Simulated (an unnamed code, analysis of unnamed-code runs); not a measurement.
# Where V_Si-V_C (Si site 2) basal puts its levels in the gap of SiC (P6_3mc)

Aim: at which Fermi levels does V_Si-V_C (Si site 2) basal in SiC (P6_3mc) change its charge? The model is a cell of 256 host atoms with 1 Si and 1 C taken out.

Program: the unnamed code. Level of theory: place-levels on PBE runs: charge-transition levels and formation energies with image-charge correction and potential alignment at the atomic sites. Results are calculated unless marked as measured.

**Measured values to reproduce.**

For SiC, 4H (bulk crystal), “Excitation properties of the divacancy in 4H-SiC” (2018, arxiv:1804.01167) quotes earlier work: band gap (band gap at low temperature, quoted from earlier experiments) 3.285 eV [literature experimental value used as input to the calculations; exact temperature not …].

## 1. The starting structure

The cell holds 254 atoms: 127 Si and 127 C. Its edges and angles: a = 12.377 Å, b = 12.377 Å, c = 20.258 Å, α = 90.0°, β = 90.0°, γ = 120.0°. It derives from SiC (space group P6_3mc). Nearest the centre at fractional (0.292, 0.333, 0.609): C107 at 2.38 Å, Si74 at 2.38 Å, Si10 at 2.38 Å, C171 at 2.38 Å, Si84 at 2.39 Å, C93 at 2.39 Å, Si89 at 2.99 Å, C29 at 3.24 Å.

Known beforehand: the electronic dielectric constant, (7.02, 7.02, 7.32), and the static one, (10.34, 10.34, 11.03), computed on the host (DFPT, PBE).

The cell's shortest repeat is 12.4 Å.

## 2. The runs of each charge state

Levels follow from differences of total energies between charge states, each relaxed by itself.

Each atom starts 0.05 Å or so off its site in a random direction: a symmetric start keeps its symmetry, and would miss off-centre moves and Jahn–Teller distortions. Forces are taken at the zone centre alone. The cell holds 1 electron more than the neutral one, with a uniform background that keeps it neutral on the whole. The electron count is odd, so at least one spin is unpaired; this run locks the moment at 1 μB.

The sampling was tested on the host first: at the k-points planned (1x1x1 Gamma-centred) its energy lies 0.032 eV an atom from the dense-mesh value, so the final energies take a denser sampling.

One of the inputs; charge, spin and start change from state to state.

Input file qm1_M1.relax_smeared/input.yaml:

```yaml
crystal:
  lattice:
    - [12.3765506, 1.2e-07, 0.0]
    - [-6.1882754, 10.71840718, 0.0]
    - [0.0, 0.0, 20.25839742]
  atoms:
    - { symbol: Si, position: [0.0, 0.0, 0.24992429] }
    - { symbol: Si, position: [0.08333333, 0.16666667, 0.1249519] }
[... 7 atom lines left out ...]
    - { symbol: Si, position: [0.08333333, 0.16666667, 0.6249519] }
[... 2 atom lines left out ...]
    - { symbol: C, position: [0.0, 0.0, 0.59365169] }
[... 1 atom line left out ...]
    - { symbol: C, position: [0.08333333, 0.16666667, 0.71897211] }
[... 8 atom lines left out ...]
    - { symbol: C, position: [0.16666667, 0.33333333, 0.46897211] }
[... 1 atom line left out ...]
    - { symbol: Si, position: [0.08333333, 0.41666667, 0.6249519] }
[... 2 atom lines left out ...]
    - { symbol: C, position: [0.0, 0.25, 0.59365169] }
[... 44 atom lines left out ...]
    - { symbol: Si, position: [0.33333333, 0.16666667, 0.6249519] }
[... 4 atom lines left out ...]
    - { symbol: C, position: [0.33333333, 0.16666667, 0.71897211] }
[... 4 atom lines left out ...]
    - { symbol: Si, position: [0.25, 0.25, 0.49992429] }
[... 3 atom lines left out ...]
    - { symbol: C, position: [0.41666667, 0.33333333, 0.46897211] }
    - { symbol: Si, position: [0.25, 0.25, 0.74992429] }
[... 3 atom lines left out ...]
    - { symbol: C, position: [0.33333333, 0.41666667, 0.71897211] }
[... 4 atom lines left out ...]
    - { symbol: Si, position: [0.25, 0.5, 0.49992429] }
[... 4 atom lines left out ...]
    - { symbol: Si, position: [0.25, 0.5, 0.74992429] }
[... 3 atom lines left out ...]
    - { symbol: C, position: [0.25, 0.5, 0.59365169] }
[... 44 atom lines left out ...]
    - { symbol: Si, position: [0.58333333, 0.41666667, 0.6249519] }
[... 2 atom lines left out ...]
    - { symbol: C, position: [0.5, 0.25, 0.59365169] }
[... 6 atom lines left out ...]
    - { symbol: Si, position: [0.5, 0.5, 0.49992429] }
[... 4 atom lines left out ...]
    - { symbol: Si, position: [0.5, 0.5, 0.74992429] }
[... 3 atom lines left out ...]
    - { symbol: C, position: [0.5, 0.5, 0.59365169] }
[... 82 atom lines left out ...]
    - { symbol: C, position: [0.91666667, 0.83333333, 0.96897211] }
  host:
    repeats: [4, 4, 2]
    atoms:
      - { symbol: Si, position: [0.0, 0.0, 0.49984858] }
      - { symbol: Si, position: [0.33333333, 0.66666667, 0.24990381] }
      # ... 6 more atoms of the perfect host
total_charge: -1
basis:
  ecutwfc: 420
  xc_grid: 2
hamiltonian:
  xc: pbe
kpoints:
  mp_grid: { grid: [1, 1, 1] }
magnetization:
  spin_polarized: true
  initial_magnetization: 1
  spin_locking: { lock_magnetization: hard }
scf:
  occupations: { method: fermi_dirac, width: 0.01 }
  max_iter: 60
output:
  forces: true
  charged_corrections:
    epsilon: [7.02, 7.02, 7.32]
    static_epsilon: [10.34, 10.34, 11.03]
    defect_position: [0.291667, 0.333333, 0.609302]
relax:
  f_tol: 0.01
  max_steps: 80
  random_displacement: { amplitude: 0.05, seed: 8214 }
checkpoint:
  write: "../qm1_M1.relax_smeared.run"
  compress: false
  write_wavefunctions: true
  write_every: 100000
```

Command:

```sh
$ dft run input.yaml --threads 12 --pin off --max-ram 56524MiB --backend cuda --events-out ev --progress --plain --runs-dir out --max-vram 78GiB
```

The relaxed structure is kept and the sampling changed to a 2×2×2 shifted mesh.

The run of this state that the levels use, under PBE:

Input file qm1_M1.point/input.yaml:

```yaml
crystal:
  checkpoint: "../qm1_M1.relax_smeared.run"
  host: checkpoint
total_charge: -1
basis:
  ecutwfc: 420
  xc_grid: 2
hamiltonian:
  xc: pbe
kpoints:
  mp_grid: { grid: [2, 2, 2], shift: [0.5, 0.5, 0.5] }
magnetization:
  spin_polarized: true
  initial_magnetization: 1
  spin_locking: { lock_magnetization: hard }
scf:
  occupations: { method: fermi_dirac, width: 0.01 }
  max_iter: 60
output:
  forces: true
  eigenvalues: true
  charged_corrections:
    epsilon: [7.02, 7.02, 7.32]
    static_epsilon: [10.34, 10.34, 11.03]
    defect_position: [0.291667, 0.333333, 0.609302]
  eigenstates: { localisation: true }
  populations: true
  efg: {}
  band_densities: [{ bands: [v1, v1] }, { bands: [c1, c1] }]
  write_density: true
  write_potential: true
  volumetric_format: npy
checkpoint:
  read: "../qm1_M1.relax_smeared.run"
  write: "../qm1_M1.point.run"
  compress: false
  write_wavefunctions: false
  write_every: 100000
```

Relaxations under PBE at the zone centre alone; times on 1 × NVIDIA GB200 with 12 threads of Arm Neoverse V2, shared host:

```csv
charge,moment (μB),occupations,outcome,steps,largest displacement against the far atoms (Å),time
0,2,fermi-dirac,converged,4,0.17,14 s
−1,1,fermi-dirac,converged,3,0.15,22 s
```

Single points under PBE at a 2×2×2 shifted mesh; times on 1 × NVIDIA GB200 with 12 threads of Arm Neoverse V2, shared host:

```csv
charge,moment (μB),occupations,outcome,time
0,2,fermi-dirac,converged,53 s
−1,1,fermi-dirac,converged,55 s
```

Distances (Å) from the ideal centre to the nearest atoms after relaxation with PBE:

```csv
charge,moment (μB),1.,2.,3.,4.,5.,6.
−1,1,Si 2.39,Si 2.39,Si 2.40,C 2.49,C 2.53,C 2.53
0,2,Si 2.40,Si 2.41,Si 2.42,C 2.52,C 2.52,C 2.56
```

## 3. place-levels, PBE

A charged cell interacts with its images and the background, and its potential has another zero than the host's. place-levels removes the first by a point-charge model, screened by the static dielectric constant since the ions have relaxed around the charge, and the second by comparing potentials at atoms far from the defect.

The host is a run of the defect-free crystal in the same cutoffs, grids and k-points, so that basis and sampling errors cancel in part in the differences. Its band edges come from a run of the primitive cell that searches the zone for them. The host is run in a cell of 32 atoms on a matching mesh. Chemical potentials are energies per atom of Si (diamond) and C (diamond), run with the same functional and cutoff. Carbon is taken as diamond, which semilocal functionals can put about 0.1 eV an atom over graphite.

Input file levels.point.yaml:

```yaml
host:
  run: host.point.run
  levels_from: { run: edges.point.run }
states: [q0_M2.point.run, qm1_M1.point.run]
geometry_from:
  q0_M2.point.run: q0_M2.relax_smeared.run
  qm1_M1.point.run: qm1_M1.relax_smeared.run
  host.point.run: host.relax.run
chemical_potentials:
  Si:
    energy: -635.809351
    dataset: "<sha256 of the dataset>"
  C:
    energy: -250.807873
    dataset: <sha256 of the dataset>
epsilon: [7.02, 7.02, 7.32]
static_epsilon: [10.34, 10.34, 11.03]
vertical:
  - { from: qm1_M1.point.run, to: qm1_M1.point_neutral.run }
```

Command:

```sh
$ dft place-levels levels.point.yaml -- --threads 12 --pin off --max-ram 56524MiB --backend cuda --max-vram 78GiB
```

Numbers of over 12 decimals in the logs are rounded to 6 here.

What it wrote:

```text
(0/-1) 1.402 eV above the valence edge, 0.829 eV under the conduction edge
formation energy of charge 0: +7.946 eV with the Fermi level at the valence edge
formation energy of charge -1: +9.348 eV with the Fermi level at the valence edge
vertical -1 to 0: no energy, since no alignment is typed
  the change from vertical[0].from (qm1_M1.point.run) to vertical[0].to (qm1_M1.point_neutral.run): by its potential at epsilon [7.02, 7.02, 7.32] it stands at 0.328 0.451 0.655, with an rms radius of about 2.9 Å (1.4 1.1 2.3 Å across the planes of the cell's [...]
  edges by pbe of host.levels_from (edges.point.run), its mesh sampled to repeats of 30.39 Å (the valence edge +0.043 eV and the conduction edge -0.175 eV from those of the host's own run), gap 2.231 eV; the host is sampled to repeats of 24.75 Å
  the defect's cells are sampled to repeats of 24.75 Å, like sampling
  charge 0: +0.025 eV for its dipole among its images, +0.000 omitted
  charge -1: -112651.3837 eV with its correction of +0.280 eV, at epsilon [10.34, 10.34, 11.03], aligned at sites: -0.1111 eV, mean over 164 atomic sites at or beyond 6.19 Å from the defect at [0.2917, 0.3333, 0.6093], with +0.002436 for the charge's moments [...]
  of vertical[0].to (qm1_M1.point_neutral.run): it set out from the moments of a save, which an earlier run chose (saved_moments_taken)
```

The job ended after 0.68 s (12 threads of Arm Neoverse V2, shared host).

Levels between the charges placed, in eV above the valence top:

```csv
,gap (eV),(0/−1)
PBE,2.23,1.40
```

Corrections by state:

```csv
charge,moment (μB),image terms and alignment (eV),band filling (eV),ε used,"over the lowest of its charge, as the program ranks them, band filling apart (eV)"
0,2.0,0.025,-,-,0.000
−1,1.0,0.280,-,"principal values (10.34, 10.34, 11.03)",0.000
```

The charged structures listed were also run neutral, and place-levels reads from each pair, by the potential or the spins, how wide the charge is by which they differ; that can be the carrier of either run.

```csv
charge,rms radius (Å),spread where it is widest against the cell (Å),wide from (Å),reading
−1,2.9,1.42,1.86,narrow
```

The neutral runs of these pairs need not share the spin of the lowest neutral state, and very wide values only mean spread over the cell.

Chemical potentials of the elements' reference phases, run alike. Formation energies (elemental references), with the Fermi level at the valence top and at the conduction bottom (gap 2.23 eV):

```csv
charge,at valence top (eV),at conduction bottom (eV),correction included (eV)
0,7.95,7.95,0.02
−1,9.35,7.12,0.28
```

Fermi level (eV), lowest formation energy (eV) and a bar from the least value:
```
     0.00       7.95 ##############################
     0.20       7.95 ##############################
     0.41       7.95 ##############################
     0.61       7.95 ##############################
     0.81       7.95 ##############################
     1.01       7.95 ##############################
     1.22       7.95 ##############################
     1.42       7.93 #############################
     1.62       7.72 ######################
     1.83       7.52 ###############
     2.03       7.32 #######
     2.23       7.12
```

## 4. The same at the relaxations' own k-points

The relaxations' own energies give the levels at their sampling, for comparison.

Input file levels.relax_mesh.yaml:

```yaml
host:
  run: host.relax.run
  levels_from: { run: edges.relax.run }
states: [q0_M2.relax_smeared.run, qm1_M1.relax_smeared.run]
chemical_potentials:
  Si:
    energy: -635.809351
    dataset: "<sha256 of the dataset>"
  C:
    energy: -250.807873
    dataset: <sha256 of the dataset>
```

Command:

```sh
$ dft place-levels levels.relax_mesh.yaml -- --threads 12 --pin off --max-ram 56524MiB --backend cuda --max-vram 78GiB
```

What it wrote:

```text
(0/-1) 1.425 eV above the valence edge, 0.806 eV under the conduction edge
formation energy of charge 0: +7.336 eV with the Fermi level at the valence edge
formation energy of charge -1: +8.762 eV with the Fermi level at the valence edge
  edges by pbe of host.levels_from (edges.relax.run), its mesh sampled to repeats of 30.39 Å (the valence edge -0.031 eV and the conduction edge -0.009 eV from those of the host's own run), gap 2.231 eV; the host is sampled to repeats of 12.38 Å
[... the lines on each state left out ...]
```

Elapsed: 0.27 s, on 12 threads.

Levels between neighbouring charges, in eV above the valence top:

```csv
,gap (eV),(0/−1)
the zone centre alone,2.23,1.43
a 2×2×2 shifted mesh,2.23,1.40
```

Going from the zone centre alone to a 2×2×2 shifted mesh moves the levels that carry no band-filling term by up to 0.02 eV and formation energies against the elements by up to 0.61 eV.

## 5. Results

- gap of the host: 2.23 eV (PBE)
- level (0/minus 1): 1.40 eV above the valence top
- lowest of the charges placed, just above the valence top (0.02 eV): 0
- lowest of the charges placed, just below the conduction bottom (0.02 eV): −1
- lowest formation energy at mid-gap of the charges run, elemental references: 7.95 eV

Of the charges placed (−1 and 0), the lowest changes at 1.40 eV (0/−1) above the valence top, in a gap of 2.23 eV. Charges above 0 and below −1 were not placed, so these runs say nothing of levels that involve them. States placed: 0 at 2 μB; −1 at 1 μB. Other spin states or structures, where not listed, weren't placed. Going from the zone centre alone to a 2×2×2 shifted mesh moves the levels that carry no band-filling term by up to 0.02 eV and formation energies against the elements by up to 0.61 eV. Keep in mind: PBE makes the gap too small and tends to spread out bound carriers; force components of up to 0.19 eV/Å remain in a run at the final settings.

Calculation against experiment:

```
                             quantity  measured              PBE
band gap (least gap of the host) (eV)     3.285  2.23 (-1.05 eV)
```

Measured values from arxiv:1804.01167 (2018).

**Verdict.** The band gap is off by -1.05 eV: a clear miss. Local and semilocal functionals usually give gaps below the measured ones. Zero-point and thermal motion shift the measured gap.

[Logs are printed without paths, hosts, clocks, repeated set-up lines and the standing remarks that a program may print on its own settings, such as how far it seeks lower states.]

[Hosts, paths, dates, database ids (printed as entryN), source tags and the programs' standing remarks are cut or masked in the printed files.]

[Where a table of states has a column of steps, it counts the stored structures, which are thinned; the runs took as many ionic steps or more.]

[A defect's name tells the site on which it was built; relaxed atoms can leave that site.]

[For some hosts the program warned that the k-mesh of the response run may be too coarse for force constants and the static dielectric constant; such warnings are not shown here.]
